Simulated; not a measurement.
## From PBE to G0W0: GaAs (F-43m)

Aim: the quasiparticle gap of GaAs (F-43m), starting from PBE.

Main program and level: unnamed code; PBE, then G0W0 on it, plane waves, PAW.

**What was measured.**

- Gap 1.51 eV: band-edge emission energy from PL (direct gap at Gamma); photoluminescence, 633 nm excitation; 77 K; bulk crystal (MBE GaAs matrix around a thin InAs wetting layer on semi-insulating GaAs (100)) (“Photoluminescence of InAs/GaAs quantum dots under direct two-photon excitation”, 2020, pmc:7331710).

- Gap 1.42 eV: band-edge photoluminescence emission energy of the GaAs substrate; time-integrated photoluminescence; 300 K; bulk crystal ((001) GaAs substrate beneath GaBiAs epilayers) (“Investigation of the anisotropic electron g factor as a probe of the electronic structure of GaBixAs1-x/GaAs epilayers”, 2014, arxiv:1409.8467).

- Gap 1.418 ± 0.005 eV: direct gap E0 at Gamma from PR; modulated photoreflectance, low-field lineshape fit; 300 K; bulk crystal (semi-insulating GaAs(001) reference substrate) (“Evidence of valence band perturbations in GaAsN/GaAs(001): A combined variable-angle spectroscopic ellipsometry and modulated photoreflectance investigation”, 2008, arxiv:0805.2212).

- Gap 1.412 ± 0.01 eV: direct gap E0 at Gamma from ellipsometry; variable-angle spectroscopic ellipsometry, parametric critical-point fit; 300 K; bulk crystal (semi-insulating GaAs(001) reference substrate with native oxide) (“Evidence of valence band perturbations in GaAsN/GaAs(001): A combined variable-angle spectroscopic ellipsometry and modulated photoreflectance investigation”, 2008, arxiv:0805.2212).

## Step 1: The structure

Symmetry: F-43m, No. 216, cubic system. Conventional cell: a = 5.654 Å, b = 5.654 Å, c = 5.654 Å, α = 90.00°, β = 90.00°, γ = 90.00°. Nearest to Ga lie 4 As at 2.45 Å. Nearest to As lie 4 Ga at 2.45 Å. Farther neighbours are not listed.

The cell and positions come from the Crystallography Open Database and are kept as given unless a step says otherwise.

## Step 2: Bands along the symmetry lines

Levels along a band path and on the mesh show where this functional puts the band edges.

This step: DFT, PBE, plane waves, PAW; PAW set soft_1.

input.yaml reads:

```yaml
crystal:
  lattice:
    - [0.0, 2.82685, 2.82685]
    - [2.82685, 0.0, 2.82685]
    - [2.82685, 2.82685, 0.0]
  atoms:
    - { symbol: Ga, position: [0.0, 0.0, 0.0] }
    - { symbol: As, position: [0.25, 0.25, 0.25] }
kpoints:
  mp_grid: { grid: [8, 8, 8] }
  band_path:
    path:
      - [[0.0, 0.0, 0.0], [-0.5, -0.5, 0.0], [-0.375, -0.375, 0.25]]
      - [[-0.375, 0.0, 0.375], [0.0, 0.0, 0.0], [0.0, 0.0, 0.5], [-0.5, -0.25, 0.25], [-0.5, -0.5, 0.0]]
    npoints: 10
hamiltonian:
  xc: pbe
  pseudopotentials: { kind: paw, paw: { folder: soft_1 } }
scf:
  occupations: { method: fermi_dirac, width: 0.02 }
  n_extra_bands: 4
output:
  eigenvalues: true
  write_density: true
  write_potential: true
  elf: true
  volumetric_format: npy
```

The run is started by

```
$ dft run input.yaml --threads 3 --pin off --max-ram 92160MiB --backend cuda --events-out ev --progress --plain --runs-dir out --devices 1 --max-vram 13GiB
```

Numbers of over 12 decimals in the logs are rounded to 6 here.

The program printed:

```text
scf.n_extra_bands = 4 over 14 filled bands (N_el = 28.0): the run solves 18 bands
GPUs: using 1 of 1 available (devices: 1).
Engine: dft, x86_64-unknown-linux-gnu
Pseudopotentials: kind: paw
Pseudopotential: Ga, paw, valence charge 13, recommended cutoff 420 eV (normal), soft_1/Ga.paw
Pseudopotential: As, paw, valence charge 15, recommended cutoff 420 eV (normal), soft_1/As.paw
Functional definition: PBE
  parameter kappa = 0.804
  parameter beta = 0.066725
  exchange = pbe_x(kappa = kappa, mu = beta*pi^2/3)
  correlation = pbe_c(beta = beta)
device memory: the entry about to start is reckoned to put 0.8 GiB on a device that reports 32.6 GiB free (of which the cap on the GPU budget leaves the run 13.0 GiB)
GPU FFT provider: cuFFT
GPU libraries: cuBLAS 13.8.2, cuFFT 12.4.0, cuSOLVER 12.3.4
Crystal: 2 atoms, lattice volume = 45.179 Å³
Basis set: ecut = 420 eV, 893 PW (Γ)
Bands: 18, of which v1, the nominal top of the filled ones, is band 14 counted from 1 (13 counted from 0)
Symmetry: 24 space group operations
Space group: F-43m (ITA 216), of the structure as read, at distance tolerance 3.6e-5 Å
k-points: 29 of 512 (time reversal used)
Non-local potential: Ga, projectors of the file, l = 0: 2, l = 1: 2, l = 2: 3, l = 3: 1
Non-local potential: As, projectors of the file, l = 0: 2, l = 1: 2, l = 2: 3, l = 3: 1
PAW form: soft (Blöchl's): semilocal exchange-correlation on the pseudo side does not see the compensation charge
PAW one-centre angular grid: Ga, 590 points (default); XC on 64 Gauss nodes
PAW one-centre angular grid: As, 590 points (default); XC on 64 Gauss nodes
Initial density: superposition of atomic densities (chi_scale 0.1, normalization cell, long waves kept (reshape's long-wave potential 0.00 eV rms))
Initial wavefunctions: pseudopotential atomic-orbital guess
GPU buffer pool allocated for 19683 grid points (all kernels)
GPU transforms: local potential and band sums: pruned to the plane-wave sphere, on 25×27×27
Functional: x = pbe(κ = 0.804, μ = 0.219515), c = pbe(β = 0.066725)
SCF iter   1: F=—  HF=-8639.930897 eV  |F-HF|=—  |Δ(HF+E_count)|=         —  Δρ=4.35e-2  dr2=4.79e-1  ethr=3.10e-3  ⟨swp⟩=5.7  Hψ=2542  notcnv=0
preconditioner: auto → none  [insulator: Δε(μ)=0.521 eV  Ē_g=15.731 eV  σ=0.020 eV  W_gap=1.00  n_scr=14 (ndim 8)  ℏωp=23.4 eV  f_vac=0.001  D(μ)=0.00/eV (n_scr^D=0)  ε∞_Penn≈3.2]
SCF iter   2: F=—  HF=-8639.859051 eV  |F-HF|=—  |Δ(HF+E_count)|=   7.18e-2  Δρ=1.91e-2  dr2=9.03e-2  ethr=1.71e-3  ⟨swp⟩=2.0  Hψ=870  notcnv=0
SCF iter   3: F=—  HF=-8639.851262 eV  |F-HF|=—  |Δ(HF+E_count)|=   7.79e-3  Δρ=4.89e-3  dr2=6.04e-3  ethr=3.22e-4  ⟨swp⟩=2.1  Hψ=906  notcnv=0
SCF iter   4: F=—  HF=-8639.846188 eV  |F-HF|=—  |Δ(HF+E_count)|=   5.07e-3  Δρ=7.95e-4  dr2=1.19e-4  ethr=2.16e-5  ⟨swp⟩=2.1  Hψ=902  notcnv=0
SCF iter   5: F=—  HF=-8639.846212 eV  |F-HF|=—  |Δ(HF+E_count)|=   2.41e-5  Δρ=2.22e-4  dr2=1.72e-5  ethr=4.27e-7  ⟨swp⟩=2.0  Hψ=928  notcnv=0
SCF iter   6: F=—  HF=-8639.846300 eV  |F-HF|=—  |Δ(HF+E_count)|=   8.71e-5  Δρ=5.24e-5  dr2=8.44e-7  ethr=6.15e-8  ⟨swp⟩=2.0  Hψ=928  notcnv=0
SCF iter   7: F=-8639.846300 eV  HF=-8639.846300 eV  |F-HF|=4.13e-8  |Δ(HF+E_count)|=   4.81e-7  Δρ=9.93e-6  dr2=3.13e-8  ethr=3.57e-10  ⟨swp⟩=4.3  Hψ=2012  notcnv=0
SCF 1 converged in 7 iterations: F = -8639.846300 eV  dr2 = 3.13e-8
  greatest PAW one-centre occupation: 0.999 electrons in one spin orbital (limit 2), on the As atom at site 1 (counted from 0), in its partial waves of l = 2
device memory: the entry about to start is reckoned to put 1.0 GiB on a device that reports 37.0 GiB free (of which the cap on the GPU budget leaves the run 13.0 GiB)
NSCF: frozen V_eff on 62 k-points, pencils in batches of 32, up to order 80
SCF converged after 7 iterations
Free energy (F): -8639.846300 eV
Harris-Foulkes:  -8639.846300 eV  (|F-HF|=4.13e-8)
Internal energy: -8639.846300 eV  (E = F + TS)
E sigma→0 (E₀):  -8639.846300 eV
Fermi energy:    8.195793 eV
--- Per-component energies (eV) ---
  E_band       = -319.249957
  E_kinetic    = 209.955679
  E_local      = -3658.205690  (includes V_loc(G=0)·N_el)
  E_nonlocal   = -486.248284
  E_hartree    = 2132.255820
  E_xc         = -134.006565
  E_vxc        = -130.100176  (∫ρ·V_xc dr)
  E_paw        = -4004.869235  (= ΣΔE_a)
  E_vpaw       = -519.155861  (= ΣTr[D̂ρ^β])
  E_aug_tail   = -0.000239  (compensation charges beyond the density's cutoff)
  E_ewald      = -2698.727786
  E_smearing   = -0.000000  (= −TS)
  E_closure    = 0.000000  (closes the sum)
  Σ components = -8639.846300   (vs F -8639.846300, Δ=0.00e0)
--- Band table (eV; the first three rows and the last of 29) ---
  k-point 0: bands = [... 10 lower, -4.8007, 7.9258, 7.9258, 7.9258, 8.4439, 11.6659, 11.6659, 11.6659]
  k-point 1: bands = [... 10 lower, -4.6180, 5.9652, 7.6901, 7.6901, 9.5190, 12.0133, 12.0133, 12.1254]
  k-point 2: bands = [... 10 lower, -4.1082, 3.7922, 7.2487, 7.2487, 9.3801, 12.5313, 12.5313, 13.8831]
  k-point 28: bands = [... 10 lower, -2.2435, 1.3045, 4.3954, 4.5886, 12.5493, 12.6495, 13.3421, 13.9768]
```

Run time: 11 s. Hardware: 1 × NVIDIA H100 80GB HBM3 (shared by 6 runs) with 3 threads of AMD EPYC 7R13 (Zen 3), shared host; peak memory 0.92 GiB; 3.4 s of CPU time.

This step gave:

```yaml
filled_bands: 14
gap: 0.5181 eV
valence_top_at: Γ
conduction_bottom_at: Γ
least_direct_gap: 0.5181 eV
```

Over mesh and path the gap is 0.518 eV, direct, at k = Γ.

Electronic bands along the path, in eV, zero at the top of the highest nominally filled band:

```tsv
point	band 11	band 12	band 13	band 14	band 15	band 16	band 17	band 18
Γ	-12.73	0.00	0.00	0.00	0.52	3.74	3.74	3.74
halfway	-11.80	-4.08	-1.69	-1.69	1.99	3.27	6.62	6.62
X	-10.23	-6.81	-2.67	-2.67	1.47	1.66	10.18	10.18
halfway	-10.22	-6.76	-3.20	-2.57	1.66	2.57	9.21	9.42
U	-10.26	-6.62	-3.85	-2.26	1.97	4.64	7.96	8.07
jump to K	-10.26	-6.62	-3.85	-2.26	1.97	4.64	7.96	8.07
halfway	-11.71	-4.55	-2.44	-0.68	2.69	4.77	4.81	5.65
Γ	-12.73	0.00	0.00	0.00	0.52	3.74	3.74	3.74
halfway	-12.03	-4.13	-0.68	-0.68	1.45	4.61	4.61	5.96
L	-10.96	-6.63	-1.14	-1.14	1.00	4.65	4.65	7.76
halfway	-10.62	-6.48	-3.22	-1.93	3.03	4.17	6.35	7.69
W	-10.17	-6.62	-3.53	-3.34	4.62	4.72	5.42	6.05
halfway	-10.20	-6.72	-3.14	-3.04	2.56	2.76	8.15	8.36
X	-10.23	-6.81	-2.67	-2.67	1.47	1.66	10.18	10.18
```

The electronic bands as a text plot (rows in eV, shown from -8.0 to 3.7 only):

```
    3.5 |+++ +++        +             ++               ++   +
    3.0 |   +   +              +                      +      +
    2.5 |   +++  +     +    +++ ++                   +        +
    2.0 |  +   +  +++ +  +++      ++                +         ++
    1.5 |       +++++++++           +    +++++     +           ++
    1.0 | +                          +  +     +++++
    0.6 |+                            ++
    0.1 |**                         ******
   -0.4 |  *                     ****   * **
   -0.9 | * *                  ** ** *      ******
   -1.4 |  * **              **          *        ***
   -1.9 |      **          **    *  *              * **
   -2.4 |   *    ***   ****     *         *         *  **
   -2.9 |           ***        *  **                 *        ***
   -3.4 |    **        **    **            *          ** *****
   -3.8 |      *         ****    *                      **
   -4.3 |                       *           *
   -4.8 |       *                            *
   -5.3 |                      *
   -5.8 |        *           **               *
   -6.3 |         **       **                  **    ****
   -6.8 |           *******                      ****    ********
   -7.3 |
   -7.8 |
         Γ           X  U|K            Γ         L        W     X
```

Valence density in the ac plane of a cell with a along [110], b along [-110] and c along [001] of the cube at fractional y = 0.000, with atoms of Ga and As within 0.2 Å of it. It is the smooth field of the valence electrons, not physical close to the nuclei.

Ten steps, logarithmic in the rise over the least value, from '0' (0 e/Å³) to '9' (36 e/Å³), each cell a mean:
```
8521111113785211111137
3211232212332112322123
1112576311111125763111
0012798411000127984110
0012576310000125763100
0001232100000012321000
0000111000000001110000
0000000000000000000000
0000000000000000000000
0000000000000000000000
0000000000000000000000
0000000000000000000000
2100000001121000000011
6310000002563100000025
9621000014896210000148
```
Columns run along a (8.0 Å), rows up along c (5.7 Å), edges of the conventional cell, whose origin can differ from the input's. Atoms in or near the plane, at fractional coordinates: Ga at (0.50, 0.00), Ga at (0.00, 0.00), As at (0.75, 0.75), As at (0.25, 0.75).

Electrostatic potential energy in the ac plane of a cell with a along [110], b along [-110] and c along [001] of the cube at fractional y = 0.000, with atoms of Ga and As within 0.2 Å of it. With pseudopotentials it is smooth inside the atoms' cores, unlike the true potential.

Ten even steps from '0' (-7 eV) to '9' (42 eV), each cell a mean:
```
9512222212895122222128
3111000011231110000112
1220153012112201530121
3320397013333203970133
3320153013333201530133
3331000023333310000233
3333222333333332223333
3333333333333333333333
3333333333333333333333
3333333333333333333333
3333333333333333333333
2333333333223333333332
1123333331111233333311
6312333321563123333215
9612333313996123333139
```
Columns run along a (8.0 Å; values clipped at the 3rd and 97th percentile), rows up along c (5.7 Å), edges of the conventional cell, whose origin can differ from the input's. Atoms in or near the plane, at fractional coordinates: Ga at (0.50, 0.00), Ga at (0.00, 0.00), As at (0.75, 0.75), As at (0.25, 0.75).

(Continued in part 2 of 2.)

[Paths, hosts, dates, memory and timing lines, banners, echoed tables and standing remarks are left out of the program output.]

[Logs are printed without paths, hosts, clocks, repeated set-up lines and the standing remarks that a program may print on its own settings, such as how far it seeks lower states.]

[Runs of the session that timed out or met a known fault of the program may be left out.]

[Cells called generated may have been cut or substituted from an entry of the Crystallography Open Database or the Materials Project.]

[Hosts, paths, dates, database ids (printed as entryN), source tags and the programs' standing remarks are cut or masked in the printed files.]

[Where an RPA ε∞ is given, it is that of the G0W0 mesh and is not shown converged in it. Names of k-points follow the symmetry that the program found, which can be lower than the space group named. Band edges on a path are those of the sampled points; other points can move an edge, and change direct to indirect where valleys lie close.]

[Hybrid gaps are those of their k-mesh and are not shown converged in it.]
